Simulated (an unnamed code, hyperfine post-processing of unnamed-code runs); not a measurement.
# KCrF3: working out a paramagnetic 39K shift

A spin-polarised calculation (DFT, r2SCAN, plane-wave PAW, default files (PAW set soft_2), collinear spin, scalar-relativistic; the unnamed code) with all Cr moments parallel (S = 2 each) puts a spin density ρ↑ − ρ↓ of 0.01181 e/Å³, counted along the moments, at one K nucleus (8 Cr through links of 84 to 90° (20) and 97° (4)). Take g = 2, spin-only moments and Θ = 0 K (a pure Curie law); γ/2π of 39K is 1.9893 MHz/T.

**Task.** Find the contact field, the hyperfine constant and the contact shift at 298 K and 400 K, supposing that the crystal is a paramagnet with these local moments at both.

1. A spin density ρ_s carries a moment density μB ρ_s, and the contact field is B_c = (2μ₀/3) μB ρ_s. For 1 e/Å³ that is 7.769 T, so B_c = 0.09175 T.

2. With H = A S·I summed over the ions, A = γB_c/(2πS) = 1.9893 × 0.09175 / 2 = 0.0913 MHz.

3. In a field B0 the paramagnet reaches only a fraction of saturation, M/M_sat = g μB (S + 1) B0 / [3 k_B (T − Θ)]. At 298 K this is 4.5081e-03 per tesla, or 2.12 % at 4.7 T.

4. The shift is that fraction of B_c over B0, so B0 drops out: δ = 0.09175 × 4.5081e-03 × 10⁶ = 414 ppm at 298 K.

5. At 400 K it scales by (298 − Θ)/(400 − Θ) = 0.745, to 308 ppm.

6. The sign says that the spin at the nucleus is parallel to the Cr moments, as where half-filled orbitals delocalise onto the site. Over this level and the 2 others of the session's ladder with the same moment and an open gap (any hybrids aside), the field runs from 0.0145 to 0.147 T. Orbital and pseudocontact parts are not included.

Measured cost: 29 s on 4 threads of Arm Neoverse V1, shared host (unnamed code, SCF and fields at the nuclei, r2SCAN, spin-polarised, KCrF3, 10 atoms, k-mesh 5×5×5, cutoff 500 eV).

[Hosts, paths, dates, database ids (printed as entryN), source tags and the programs' standing remarks are cut or masked in the printed files.]
